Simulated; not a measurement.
# Band extrema and thermoelectric coefficients of AlAs

How do electrons and holes move in AlAs? Find the band edges, their curvature and the transport coefficients against doping.

Program: an electronic-structure code. Level of theory: DFT PBE, scalar-relativistic, plane waves, norm-conserving pseudopotentials. Results are calculated unless marked as measured.

Most raw output is cut from this account.

## (1) The starting structure

It takes space group F-43m (No. 216, cubic). Conventional cell: a = 5.661 Å, b = 5.661 Å, c = 5.661 Å, α = 90.00°, β = 90.00°, γ = 90.00°. Nearest to Al lie 4 As at 2.45 Å. Nearest to As lie 4 Al at 2.45 Å. Farther neighbours are not listed.

## (2) A first look on a coarse mesh

A coarse mesh with broad smearing shows cheaply whether there is a gap and how far the cell is from rest. The later settings follow from it.

Contents of input.yaml:

```yaml
crystal:
  lattice:
    - [0.0, 2.8304, 2.8304]
    - [2.8304, 0.0, 2.8304]
    - [2.8304, 2.8304, 0.0]
  atoms:
    - { symbol: Al, position: [0.0, 0.0, 0.0] }
    - { symbol: As, position: [0.75, 0.75, 0.75] }
kpoints:
  mp_grid: { grid: [6, 6, 6] }
hamiltonian:
  xc: pbe
  pseudopotentials: { kind: nc }
scf:
  occupations: { method: gaussian, width: 0.05 }
output:
  forces: true
  stress: true
  eigenvalues: true
```

Started as:

```bash
> dft run input.yaml --threads 4 --pin off --max-ram 9216MiB --backend cpu --events-out ev --progress --plain --runs-dir out
```

It took 11 s on 4 threads of Intel Xeon at 2.50GHz (Skylake/Cascade Lake), shared host; peak memory 0.34 GiB; 8.8 s of CPU time.

This step gave:

```
free energy                         : -3054.4657 eV
pressure                            : 2.611 GPa
energy per atom                     : -1527.2328 eV
volume per atom                     : 22.67 Å³/atom
VBM k                               : 0, 0, 0
CBM k                               : 0, -0.5, -0.5
gap on the ground-state mesh        : 1.439 eV
direct gap on the ground-state mesh : 2.043 eV
```

The cell starts compressed (2.6 GPa), and the mesh shows a gap of 1.44 eV.

## (3) Run at the given cell

The cell keeps its given size, so that the results do not carry the functional's error in volume. Symmetry or small forces leave the ions in place.

input.yaml, the sections that differ from step 2:

```yaml
kpoints:
  mp_grid: { grid: [8, 8, 8] }
scf:
  occupations: { method: gaussian, width: 0.02 }
output:
  forces: true
  stress: true
  eigenvalues: true
  populations: true
# crystal, hamiltonian: as in step 2
```

It took 13 s on 4 threads; peak memory 0.4 GiB.

This step gave:

```yaml
free_energy: -3054.4761 eV
pressure: 2.594 GPa
energy_per_atom: -1527.2381 eV
gap_on_the_ground_state_mesh: 1.443 eV
direct_gap_on_the_ground_state_mesh: 2.044 eV
```

The value for the gap on the ground-state mesh stays at 1.44 eV, as in step 2 (changed since: k-mesh 8×8×8 and smearing width 0.02 eV).

## (4) Band mesh and path

A mesh of 16×16×16 points at fixed density shows where the extrema lie and feeds the interpolation.

input.yaml, the sections that differ from step 3:

```yaml
kpoints:
  mp_grid: { grid: [8, 8, 8] }
  band_path:
    path:
      - [[0.0, 0.0, 0.0], [-0.5, -0.5, 0.0], [-0.375, -0.375, 0.25]]
      - [[-0.375, 0.0, 0.375], [0.0, 0.0, 0.0], [0.0, 0.0, 0.5], [-0.5, -0.25, 0.25], [-0.5, -0.5, 0.0]]
    npoints: 8
scf:
  occupations: { method: gaussian, width: 0.01 }
  n_extra_bands: 8
output:
  eigenvalues: true
  boltztrap: { nscf_kmesh: [16, 16, 16] }
checkpoint:
  read: start.run
  write: ck
  compress: false
  write_wavefunctions: false
  write_every: 100000
# crystal, hamiltonian: as in step 3
```

Elapsed: 28 s, on 4 threads; peak memory 0.51 GiB; 60 s of CPU time.

Electronic bands along the path, in eV, zero at the Fermi level of the run; v1 is the highest filled band, c1 the lowest empty one:

```
    point     v3     v2     v1    c1    c2    c3    c4
        Γ  -0.72  -0.72  -0.72  1.32  3.58  3.58  3.58
  halfway  -3.93  -2.06  -2.06  1.87  3.06  6.12  6.12
        X  -6.15  -2.89  -2.89  0.72  1.58  9.61  9.61
  halfway  -6.07  -3.43  -2.79  1.08  2.31  8.82  8.87
        U  -5.89  -4.13  -2.52  1.52  4.26  7.46  7.61
jump to K  -5.89  -4.13  -2.52  1.52  4.26  7.46  7.61
  halfway  -4.40  -2.71  -1.18  2.99  4.25  4.47  5.21
        Γ  -0.72  -0.72  -0.72  1.32  3.58  3.58  3.58
  halfway  -4.10  -1.20  -1.20  1.89  4.20  4.20  5.73
        L  -6.29  -1.54  -1.54  1.42  3.97  3.97  7.04
  halfway  -5.98  -3.41  -2.26  2.95  3.53  5.97  6.93
        W  -5.80  -3.89  -3.54  3.61  4.92  4.99  5.35
  halfway  -6.00  -3.41  -3.25  1.78  2.69  7.41  8.14
        X  -6.15  -2.89  -2.89  0.72  1.58  9.61  9.61
```

The path shows an indirect gap of 1.44 eV (valence top at Γ, conduction bottom at X). The least direct gap is 2.04 eV.

## (5) Effective masses

Central differences along 13 directions give the curvature at each extremum. Two step lengths are used, which the caption names.

input.yaml, the sections that differ from step 4:

```yaml
kpoints:
  mp_grid: { grid: [8, 8, 8] }
output:
  eigenvalues: true
  eigenstates:
    kpoints:
      - [0.0, -0.5, -0.5]
      - [0.0, -0.496396223, -0.496396223]
      - [0.003603777, -0.5, -0.496396223]
      - [0.003603777, -0.496396223, -0.5]
      - [0.002548255, -0.497451745, -0.494903489]
      - [-0.002548255, -0.497451745, -0.5]
      - [0.002548255, -0.494903489, -0.497451745]
      - [-0.002548255, -0.5, -0.497451745]
      [... 204 more points cut here ...]
# crystal, hamiltonian, scf, checkpoint: as in step 4
```

The job ended after 36 s (4 threads; peak memory 0.6 GiB; 72 s of CPU time).

Numbers from this step:

| Quantity | Value |
| --- | --- |
| gap | 1.443 eV |
| least direct gap at the extrema | 2.044 eV |

Principal masses from central differences at 0.008 and 0.03 1/Å; none where several bands meet, where no mass tensor could be fitted or where the gap at the point is too small for a parabola. Band extrema:

```
      band  point  k1    k2    k3  valleys in the zone  degeneracy  E - E_VBM (eV)  direct gap there (eV)  m1 (m_e)  m2 (m_e)  m3 (m_e)  DOS mass of one valley (m_e)  conductivity mass (m_e)  non-parabolicity (1/eV)
conduction      X   0  -0.5  -0.5                    3           1           1.443                  3.612     0.238     0.238     0.855                         0.365                    0.314                        -
conduction      Γ   0     0     0                    1           1           2.044                  2.044     0.113     0.113     0.113                         0.113                    0.113                     0.63
conduction      L   0     0  -0.5                    4           1           2.142                  2.965     0.143     0.143      1.66                         0.325                    0.206                        -
   valence      Γ   0     0     0                    1           3               0                  2.044         -         -         -                             -                        -                        -
```

Cartesian directions of the cell. Directional masses, by row:

```
      band  point  branch from the edge  offset from the edge (eV)  m along 100 (m_e)  m along 010 (m_e)  m along 001 (m_e)  m along 110 (m_e)  m along 101 (m_e)  m along 011 (m_e)  m along 111 (m_e)
conduction      X                     1                          0              0.855              0.238              0.238              0.372              0.372              0.238              0.314
conduction      Γ                     1                          0              0.113              0.113              0.113              0.113              0.113              0.113              0.113
conduction      L                     1                          0              0.206              0.206              0.206              0.367              0.143              0.143               0.16
   valence      Γ                     1                          0               0.48               0.48               0.48                5.1                5.1                5.1               1.21
   valence      Γ                     2                          0               0.48               0.48               0.48               0.48               0.48               0.48               1.21
   valence      Γ                     3                          0              0.119              0.119              0.119             0.0972             0.0972             0.0972             0.0916
```

Band alignment, in eV, zero at the valence-band maximum:

```
              energy (eV)
conduction X         1.44
conduction Γ         2.04
conduction L         2.14
   valence Γ         0.00
   valence Γ         0.00
   valence Γ         0.00
```

The refined gap is 1.443 eV, within a few meV of the value on the ground-state mesh. The valence top is threefold here, which spin–orbit coupling would split.

[end of part 1 of 2]

[Launcher and loader lines and one remark on files are left out of these logs.]

[Logs are printed without paths, hosts, clocks, repeated set-up lines and the standing remarks that a program may print on its own settings, such as how far it seeks lower states.]

[Hosts, paths, dates, database ids (printed as entryN), source tags and the programs' standing remarks are cut or masked in the printed files.]
